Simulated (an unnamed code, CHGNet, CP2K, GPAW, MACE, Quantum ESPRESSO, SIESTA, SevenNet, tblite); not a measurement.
**Pnnm (COD entry) AlH3, size series (24 atoms) in GPAW**

Aim: run Pnnm (COD entry) AlH3, size series (24 atoms) in GPAW and see how near its forces come to a plane-wave reference.

Calculated with GPAW 26.7.0; the method is named at each step.

## Step 1: The structure

The cell holds 24 atoms: 6 Al and 18 H. Its edges and angles: a = 5.381 Å, b = 7.356 Å, c = 5.775 Å, α = 90.0°, β = 90.0°, γ = 90.0°. It derives from AlH3 (Pnnm (measured, COD)), repeated 1×1×1. Pnnm (COD entry) AlH3 (cell 5.381, 7.356, 5.775, 90, 90, 90), 1 x 1 x 1 conventional cells; ideal positions. Then every atom was moved at random, 0.05 Å r.m.s. a Cartesian component (hydrogen 0.6 of that).

The yardstick, on the same geometry:

* method: Kohn-Sham DFT, PBE, SSSP efficiency 1.3.0 pseudopotentials, plane waves (Quantum ESPRESSO 7.5); sssp-pbe-1.3.0-efficiency, cutoffs 45/360 Ry, Γ point
* r.m.s. force component: 0.6999 eV/Å
* longest force: 2.885 eV/Å
* pressure: 0.183 GPa
* gap (highest filled to lowest empty level): 3.67 eV
* time: 18 s on 1 thread of Arm Neoverse V2, shared host
* CPU time: 18 s

## Step 2: PBE, LCAO dzp, h 0.2 Å

Method: Kohn-Sham DFT, PBE, PAW, atomic orbitals (dzp).

run.py reads:

```python
import numpy as np
from ase.io import read
from gpaw import GPAW, FermiDirac

atoms = read("structure.xyz")
atoms.calc = GPAW(
    mode="lcao",
    basis="dzp",
    h=0.2,
    xc="PBE",
    kpts={"size": (1, 1, 1), "gamma": True},
    occupations=FermiDirac(0.05),
    maxiter=200,
    symmetry={"point_group": False},
    txt="gpaw.txt",
)
energy = atoms.get_potential_energy(force_consistent=True)
forces = atoms.get_forces()
print(f"energy {energy:.6f} eV")
print("forces (eV/A)")
for i, (a, f) in enumerate(zip(atoms, forces)):
    print(f"{i:4d} {a.symbol:2s} {f[0]:10.5f} {f[1]:10.5f} {f[2]:10.5f}")
print(f"Fermi level {atoms.calc.get_fermi_level():.4f} eV")
for k in range(len(atoms.calc.get_ibz_k_points())):
    for s in range(atoms.calc.get_number_of_spins()):
        e = atoms.calc.get_eigenvalues(kpt=k, spin=s)
        n = np.searchsorted(e, atoms.calc.get_fermi_level())
        print(f"k {k} spin {s} levels about the Fermi level:", np.round(e[max(n - 6, 0):n], 4).tolist(), "|", np.round(e[n:n + 6], 4).tolist())
```

structure.xyz reads:

```xyz
24
Lattice="5.38060 0.00000 0.00000 0.00000 7.35550 0.00000 0.00000 0.00000 5.77510" Properties=species:S:1:pos:R:3 pbc="T T T"
Al 0.03062 7.31791 2.93375
Al 2.69950 3.72681 0.06047
Al 4.27220 0.67428 5.72774
Al 1.03652 6.66291 5.71013
Al 3.79182 4.28679 2.94894
Al 1.57555 3.15529 2.88790
H 5.37995 3.67621 2.90944
H 2.70983 0.00758 0.04147
H 4.08985 0.55850 1.85386
H 1.28268 6.79516 1.78820
H 3.99865 4.23684 1.09219
H 1.38217 3.11322 1.06724
H 1.29134 6.77971 4.00059
H 4.06397 0.53607 3.94699
H 1.37964 3.11682 4.65912
H 4.01748 4.24729 4.69308
H 0.54656 0.99034 5.74778
H 4.80240 6.45114 0.03211
H 2.18307 4.61646 2.85971
H 3.15615 2.75574 2.89136
H 3.35416 2.03497 0.02668
H 2.04613 5.31942 0.02073
H 4.72901 5.65998 2.91348
H 0.65224 1.67683 2.89038
```

Started as:

```console
$ OMP_NUM_THREADS=1 python run.py > output.txt
```

Numbers of over 12 decimals in the logs are rounded to 6 here.

What it wrote:

```text
energy -80.373683 eV
forces (eV/A)
   0 Al   -0.44746    0.65098   -0.81057
   1 Al   -0.13510   -0.62516   -0.42693
   2 Al   -1.19493    0.37522    0.53973
   3 Al    2.00643    0.56152    0.85185
   4 Al    1.67915    0.50954   -0.24953
   5 Al   -2.00543   -2.05347    0.04504
   6 H    -0.25780    0.08753   -0.03027
   7 H    -0.48388   -0.26668   -0.09867
   8 H     0.73068   -0.08497   -0.72008
   9 H    -0.61177   -0.10094   -0.57848
  10 H    -0.54524    0.05948    0.60906
  11 H     0.63690    0.12076    0.52107
  12 H    -0.37389   -0.11870    0.31350
  13 H     0.62527   -0.01455    0.54388
  14 H     0.87639    0.22692   -0.11724
  15 H    -0.76399   -0.07085   -0.23291
  16 H     0.29367    0.24579   -0.02180
  17 H    -0.43379   -1.07430   -0.05313
  18 H    -0.33904    1.71579   -0.00452
  19 H     0.81359   -0.95790   -0.00840
  20 H     0.50123    0.48650   -0.05029
  21 H    -0.76743    0.12873   -0.04606
  22 H    -0.60393    0.36717    0.00782
  23 H     0.79796   -0.15222    0.03625
Fermi level 1.1325 eV
k 0 spin 0 levels about the Fermi level: [-1.7712, -1.3636, -1.0358, -0.8148, -0.541, -0.0588] | [3.5413, 3.6627, 4.1996, 4.9491, 5.4739, 5.5569]
```

gpaw.txt:

```text
Input parameters:
  mode=LCAO(),
  basis={'default': 'dzp'},
  h=0.2,
  kpts=MonkhorstPack(size=(1, 1, 1), gamma=True),
  maxiter=200,
  occupations=Occupations(name='fermi-dirac', width=0.05, fixmagmom=False),
  symmetry=Symmetry(point_group=False),
  xc=XC(name='PBE')
Unit cell  # Å
| periodic |        x |        y |        z |  lengths |    angles |
|----------|----------|----------|----------|----------|-----------|
|      yes | 5.380600 | 0.000000 | 0.000000 | 5.380600 | 90.000000 |
|      yes | 0.000000 | 7.355500 | 0.000000 | 7.355500 | 90.000000 |
|      yes | 0.000000 | 0.000000 | 5.775100 | 5.775100 | 90.000000 |
Number of symmetries: 1
Symmetry operations  # r_c * U_cc + t_c -> r_c
|   | kind |            matrix            |
|---|------|------------------------------|
| 0 |  E   |  1, 0, 0,  0, 1, 0,  0, 0, 1 |
BZ-sampling:
  Number of BZ points: 1
  Number of IBZ points: 1
  Monkhorst-Pack size: [1, 1, 1]
  Monkhorst-Pack shift: [0, 0, 0]
K-points  # in reciprocal-cell coordinates
|   |                                coordinates |     weight |
|---|--------------------------------------------|------------|
| 0 | (  0.00000000,   0.00000000,   0.00000000) | 1.00000000 |
basis functions: 168
Spin-components: 1 (collinear spins)
Bands:           26
Projectors:      84
Spin-degeneracy: 2
Datatype:        <class 'float'>
Parallelization:
  kpt:    1
  domain: 1
  band:   1
Density:
  Valence electrons: 36.0
  Components: 1
  Grid points: [28 36 28]
  Charge: 0.0  # |e|
Potential:
  Grid points: [28 36 28]
species:
  Al:
    name:    Aluminium
    Z:       13.0
    valence: 3
    core:    10
    LCAO basis set for Al:
      Name: dzp
      Number of radial functions: 5
      Number of spherical harmonics: 13
        l=0, rc=7.8750 Bohr: 3s-sz confined orbital
        l=1, rc=10.4219 Bohr: 3p-sz confined orbital
        l=0, rc=4.6094 Bohr: 3s-dz split-valence wave
        l=1, rc=6.2812 Bohr: 3p-dz split-valence wave
        l=2, rc=10.4219 Bohr: d-type Gaussian polarization
      Number of RI-basis functions 0
  H:
    name:    Hydrogen
    Z:       1.0
    valence: 1
    core:    0
    LCAO basis set for H:
      Name: dzp
      Number of radial functions: 3
      Number of spherical harmonics: 5
        l=0, rc=6.4219 Bohr: 1s-sz confined orbital
        l=0, rc=3.6094 Bohr: 1s-dz split-valence wave
        l=1, rc=6.4219 Bohr: p-type Gaussian polarization
      Number of RI-basis functions 0
Reference energy: -39845.362510  # eV
eigensolver:
density mixing:
  MSR1-Mixer
occupation numbers:
  Fermi-Dirac:
    width: 0.0500  # eV
FastPoissonSolver using
    Stencil: 6*3+1=19 point O(h^6) finite-difference Laplacian
xc functional:
  name: PBE with 2 nearest neighbor stencil
interpolation: tri-quintic # 5. degree polynomial
convergence criteria:
- Maximum [total energy] change in last 3 cyles: 0.0005 eV / valence electron
- Maximum integral of absolute [dens]ity change: 0.0001 electrons / valence electron
- Maximum integral of absolute [eigenst]ate change: 4e-08 eV^2 / valence electron
maximum number of iterations: 200
SCF iterations
|iter     |      energy | eigst |  dens |
|---------|-------------|-------|-------|
|iter:   1|  -83.595276 |      c|       |
|iter:   2|  -83.160091 |      c| -0.54 |
|iter:   3|  -80.418622 |      c| -0.57 |
|iter:   4|  -80.369275 |      c| -1.23 |
|iter:   5|  -80.372993 |      c| -1.99 |
|iter:   6|  -80.373636c|      c| -2.44 |
|iter:   7|  -80.373680c|      c| -3.03 |
|iter:   8|  -80.373683c|      c| -3.60 |
|iter:   9|  -80.373683c|      c| -4.33c|
Converged in 9 steps
Energy contributions relative to reference atoms: (reference = -39845.362510)
Energy contributions:
  Kinetic:          63.462494
  Coulomb:         -60.381787
  Zero:             -0.354898
  External:          0.000000
  Xc:              -83.099492
  Entropy:          -0.000000
  Spinorbit:         0.000000
  ----------------------------
  Free energy:     -80.373683
  Extrapolated:    -80.373683
dipole moment: (-6.726256, 8.476461, 1.398039)  # |e|*Ang
Fermi level: 1.133
Eigenvalues  # (at kpt = [0.000, 0.000, 0.000])
| band index |      eig [eV] | occ [0-2] |
|------------|---------------|-----------|
|          0 |        -8.682 |     2.000 |
|        ... |               |           |
|         10 |        -2.653 |     2.000 |
|         11 |        -2.568 |     2.000 |
|         12 |        -1.771 |     2.000 |
|         13 |        -1.364 |     2.000 |
|         14 |        -1.036 |     2.000 |
|         15 |        -0.815 |     2.000 |
|         16 |        -0.541 |     2.000 |
|         17 |        -0.059 |     2.000 |
|         18 |         3.541 |     0.000 |
|         19 |         3.663 |     0.000 |
|         20 |         4.200 |     0.000 |
|         21 |         4.949 |     0.000 |
|         22 |         5.474 |     0.000 |
|         23 |         5.557 |     0.000 |
|         24 |         6.492 |     0.000 |
|         25 |         6.621 |     0.000 |
Gap: 3.600 eV
Transition (v -> c):
  (s=0, k=0, n=17, [0.00, 0.00, 0.00]) -> (s=0, k=0, n=18, [0.00, 0.00, 0.00])
No difference between direct/indirect transitions
```

Banners, paths, timers and routine set-up lines are dropped from the logs unmarked, and long logs keep their key lines alone; longer cuts are marked.

Numbers from this run, and their distance from the reference:

```yaml
r_m_s_force_component: 0.6924 eV/Å
r_m_s_difference_of_force_components: 44.19 meV/Å
longest_difference_of_force_vectors: 113.4 meV/Å
force_difference_over_r_m_s_force: 6.313 %
slope_of_forces_against_the_reference_s: 0.9873
correlation_of_force_components: 0.998
spacing_of_highest_filled_and_lowest_empty_level: 3.6 eV
gap_difference: -0.0696 eV
```

Length of the force difference by element (eV/Å):

```tsv
element	atoms	mean	most
Al	6	0.054	0.067
H	18	0.076	0.11
```

Levels nearest the highest filled one (eV from it): -1.71, -1.30, -0.98, -0.76, -0.48, 0.00, 3.60, 3.72, 4.26, 5.01, 5.53, 5.62.

Local excerpt of 11 atoms (numbers count through the whole input) about H13, picked at random; x, y, z are measured from there.

```tsv
atom	x	y	z	distance (Å)	bonds	Fx	Fy	Fz (eV/Å)
H13	0.00	0.00	0.00	0.00	2	-0.37	-0.12	0.31
Al4	-0.25	-0.12	1.71	1.73	6	2.01	0.56	0.85
Al1	-1.26	0.54	-1.07	1.74	6	-0.45	0.65	-0.81
H10	-0.01	0.02	-2.21	2.21	2	-0.61	-0.10	-0.58
H8	1.42	0.58	1.82	2.38	2	-0.48	-0.27	-0.10
H22	0.75	-1.46	1.80	2.43	2	-0.77	0.13	-0.05
H17	-0.74	1.57	1.75	2.46	2	0.29	0.25	-0.02
H23	-1.94	-1.12	-1.09	2.49	2	-0.60	0.37	0.01
H24	-0.64	2.25	-1.11	2.59	2	0.80	-0.15	0.04
H19	0.89	-2.16	-1.14	2.60	2	-0.34	1.72	0.00
H18	-1.87	-0.33	1.81	2.62	2	-0.43	-1.07	-0.05
```

Atoms are counted from 1 here, from 0 in the log.

Forces lie 6.3 % from the reference's.

## Step 3: PBE, plane waves 450 eV

Method: Kohn-Sham DFT, PBE, PAW, plane waves.

Edit run.py of step 2 so:

```diff
@@ -2,3 +2,3 @@
 from ase.io import read
-from gpaw import GPAW, FermiDirac
+from gpaw import GPAW, FermiDirac, PW
 
@@ -6,5 +6,3 @@
 atoms.calc = GPAW(
-    mode="lcao",
-    basis="dzp",
-    h=0.2,
+    mode=PW(450),
     xc="PBE",
@@ -14,2 +12,3 @@
     symmetry={"point_group": False},
+    nbands=30,
     txt="gpaw.txt",
@@ -22,2 +21,6 @@
     print(f"{i:4d} {a.symbol:2s} {f[0]:10.5f} {f[1]:10.5f} {f[2]:10.5f}")
+stress = -atoms.get_stress(voigt=False) * 160.21766
+print("stress (GPa, compression positive)")
+for row in stress:
+    print(" ".join(f"{x:10.4f}" for x in row))
 print(f"Fermi level {atoms.calc.get_fermi_level():.4f} eV")
```

structure.xyz is that of step 2.

What it wrote:

```text
energy -82.066426 eV
forces (eV/A)
   0 Al   -0.44983    0.61869   -0.80161
   1 Al   -0.13556   -0.59961   -0.41504
   2 Al   -1.24170    0.34604    0.52666
   3 Al    2.08082    0.55821    0.84358
   4 Al    1.75414    0.50546   -0.24579
   5 Al   -2.06505   -2.04640    0.04230
   6 H    -0.25752    0.09583   -0.03432
   7 H    -0.48311   -0.26423   -0.10138
   8 H     0.79207   -0.10950   -0.73224
   9 H    -0.66687   -0.07256   -0.60282
  10 H    -0.62197    0.02695    0.64531
  11 H     0.70577    0.15362    0.53977
[...]
19 H     0.78325   -0.89961   -0.00971
  20 H     0.50012    0.54570   -0.05560
  21 H    -0.76641    0.04983   -0.05758
  22 H    -0.60759    0.42144    0.00998
  23 H     0.80962   -0.19554    0.03987
stress (GPa, compression positive)
    4.0037    -0.8509    -0.1468
   -0.8509     2.8831    -0.1350
   -0.1468    -0.1350    -6.8856
Fermi level 1.1844 eV
k 0 spin 0 levels about the Fermi level: [-1.7797, -1.3667, -1.0375, -0.82, -0.5626, -0.0962] | [3.565, 3.6755, 4.1512, 4.8679, 5.1684, 5.3415]
```

gpaw.txt:

```text
Input parameters:
  mode=PW(ecut=450.000000),
  kpts=MonkhorstPack(size=(1, 1, 1), gamma=True),
  maxiter=200,
  nbands=30,
  occupations=Occupations(name='fermi-dirac', width=0.05, fixmagmom=False),
  symmetry=Symmetry(point_group=False),
  xc=XC(name='PBE')
Diagonalizing LCAO Hamiltonian
Converting LCAO to pw mode
      .------------.
     /| Al         |
    / |            |
   /  Al H    H    |
  /H  H            |
 *    |  H  Al  H  |
 |    |Al    Al H  |
 |  H .---HH-------.
 |   /    H   H  H/
 |  / H   AH     /
 | /            /
 |/       H    /
[... lines left out ...]
  Converge bands: occupied
[... lines left out ...]
  Fermi-Dirac:
[... lines left out ...]
convergence criteria:
- Maximum [total energy] change in last 3 cyles: 0.0005 eV / valence electron
[... lines left out ...]
Converged in 9 steps
[... lines left out ...]
Energy contributions:
  Kinetic:          78.008927
  Coulomb:         -75.242321
  Zero:             -0.069486
  External:          0.000000
  Xc:              -84.763546
  Entropy:          -0.000000
  Spinorbit:         0.000000
  ----------------------------
  Free energy:     -82.066426
  Extrapolated:    -82.066426
dipole moment: (-6.720082, 8.465140, 1.385385)  # |e|*Ang
Fermi level: 1.184
Eigenvalues  # (at kpt = [0.000, 0.000, 0.000])
| band index |      eig [eV] | occ [0-2] |
|------------|---------------|-----------|
|          0 |        -8.643 |     2.000 |
|        ... |               |           |
|         10 |        -2.643 |     2.000 |
|         11 |        -2.560 |     2.000 |
[...]
|        ... |               |           |
[...]
Gap: 3.661 eV
Transition (v -> c):
  (s=0, k=0, n=17, [0.00, 0.00, 0.00]) -> (s=0, k=0, n=18, [0.00, 0.00, 0.00])
No difference between direct/indirect transitions
Stress tensor  # eV/Ang^3
|         x |         y |        z |
|-----------|-----------|----------|
[...]
|  0.005311 | -0.017995 | 0.000843 |
|  0.000916 |  0.000843 | 0.042976 |
```

Numbers from this run, and their distance from the reference:

* r.m.s. force component: 0.7037 eV/Å
* r.m.s. difference of force components: 11.12 meV/Å
* longest difference of force vectors: 42.13 meV/Å
* force difference over r.m.s. force: 1.589 %
* slope of forces against the reference's: 1.005
* correlation of force components: 0.9999
* gap (highest filled to lowest empty level): 3.661 eV
* gap difference: -0.0085 eV
* pressure: 0.0004 GPa
* pressure difference: -0.1826 GPa

Against the first run (6.3 %), the force difference from the reference is 1.6 %.

## Step 4: PBE, LCAO sz(dzp), h 0.2 Å

Method: Kohn-Sham DFT, PBE, PAW, atomic orbitals (sz(dzp)).

Edit run.py of step 3 so:

```diff
@@ -2,3 +2,3 @@
 from ase.io import read
-from gpaw import GPAW, FermiDirac, PW
+from gpaw import GPAW, FermiDirac
 
@@ -6,3 +6,5 @@
 atoms.calc = GPAW(
-    mode=PW(450),
+    mode="lcao",
+    basis="sz(dzp)",
+    h=0.2,
     xc="PBE",
@@ -12,3 +14,2 @@
     symmetry={"point_group": False},
-    nbands=30,
     txt="gpaw.txt",
@@ -21,6 +22,2 @@
     print(f"{i:4d} {a.symbol:2s} {f[0]:10.5f} {f[1]:10.5f} {f[2]:10.5f}")
-stress = -atoms.get_stress(voigt=False) * 160.21766
-print("stress (GPa, compression positive)")
-for row in stress:
-    print(" ".join(f"{x:10.4f}" for x in row))
 print(f"Fermi level {atoms.calc.get_fermi_level():.4f} eV")
```

structure.xyz is that of step 3.

What it wrote:

```text
energy -69.580584 eV
forces (eV/A)
   0 Al   -0.39150    0.67549   -1.35383
   1 Al   -0.10490   -0.63987   -0.54287
   2 Al   -3.49829    2.04640    0.83225
   3 Al    4.40471   -1.20873    1.19358
   4 Al    4.35032    2.17968   -0.27230
   5 Al   -4.75632   -3.66251    0.04327
[...]
21 H    -0.93183    0.15029   -0.07511
  22 H    -0.70597    0.32085    0.05647
  23 H     0.88546   -0.04633    0.06640
Fermi level 1.2840 eV
k 0 spin 0 levels about the Fermi level: [-2.1657, -1.632, -1.3527, -1.039, -0.5317, -0.0348] | [3.0057, 3.0985, 4.1584, 5.8291, 6.7736, 7.6186]
```

gpaw.txt:

```text
Input parameters:
  mode=LCAO(),
  basis={'default': 'sz(dzp)'},
  h=0.2,
  kpts=MonkhorstPack(size=(1, 1, 1), gamma=True),
  maxiter=200,
  occupations=Occupations(name='fermi-dirac', width=0.05, fixmagmom=False),
  symmetry=Symmetry(point_group=False),
  xc=XC(name='PBE')
Unit cell  # Å
| periodic |        x |        y |        z |  lengths |    angles |
[... lines left out ...]
  Fermi-Dirac:
[... lines left out ...]
convergence criteria:
- Maximum [total energy] change in last 3 cyles: 0.0005 eV / valence electron
[... lines left out ...]
Converged in 8 steps
[... lines left out ...]
  Spinorbit:         0.000000
  ----------------------------
  Free energy:     -69.580584
  Extrapolated:    -69.580584
dipole moment: (-6.830990, 8.589207, 1.601830)  # |e|*Ang
Fermi level: 1.284
Eigenvalues  # (at kpt = [0.000, 0.000, 0.000])
| band index |      eig [eV] | occ [0-2] |
|------------|---------------|-----------|
|          0 |        -9.338 |     2.000 |
|        ... |               |           |
|         10 |        -2.863 |     2.000 |
|         11 |        -2.794 |     2.000 |
[...]
|         24 |         8.115 |     0.000 |
|         25 |         8.325 |     0.000 |
Gap: 3.040 eV
Transition (v -> c):
  (s=0, k=0, n=17, [0.00, 0.00, 0.00]) -> (s=0, k=0, n=18, [0.00, 0.00, 0.00])
No difference between direct/indirect transitions
```

Against the reference:

```yaml
r_m_s_force_component: 1.33 eV/Å
r_m_s_difference_of_force_components: 772 meV/Å
longest_difference_of_force_vectors: 3160 meV/Å
force_difference_over_r_m_s_force: 110.3 %
slope_of_forces_against_the_reference_s: 1.696
correlation_of_force_components: 0.8929
spacing_of_highest_filled_and_lowest_empty_level: 3.041 eV
gap_difference: -0.6292 eV
```

This is a coarse setting, run to see what it loses.

Against the first run (6.3 %), the force difference from the reference is 110 %, with 42 basis functions against 168: the smaller basis costs accuracy.

The difference per atom is largest on Al (2.1 eV/Å on average, against 0.47 on H).

[end of part 1 of 2]

[Also dropped from logs without a mark: logging warnings of Python, and SIESTA's first energy breakdown and zero terms.]

[Logs are printed without paths, hosts, clocks, repeated set-up lines and the standing remarks that a program may print on its own settings, such as how far it seeks lower states.]

[Hosts, paths, dates, database ids (printed as entryN), source tags and the programs' standing remarks are cut or masked in the printed files.]
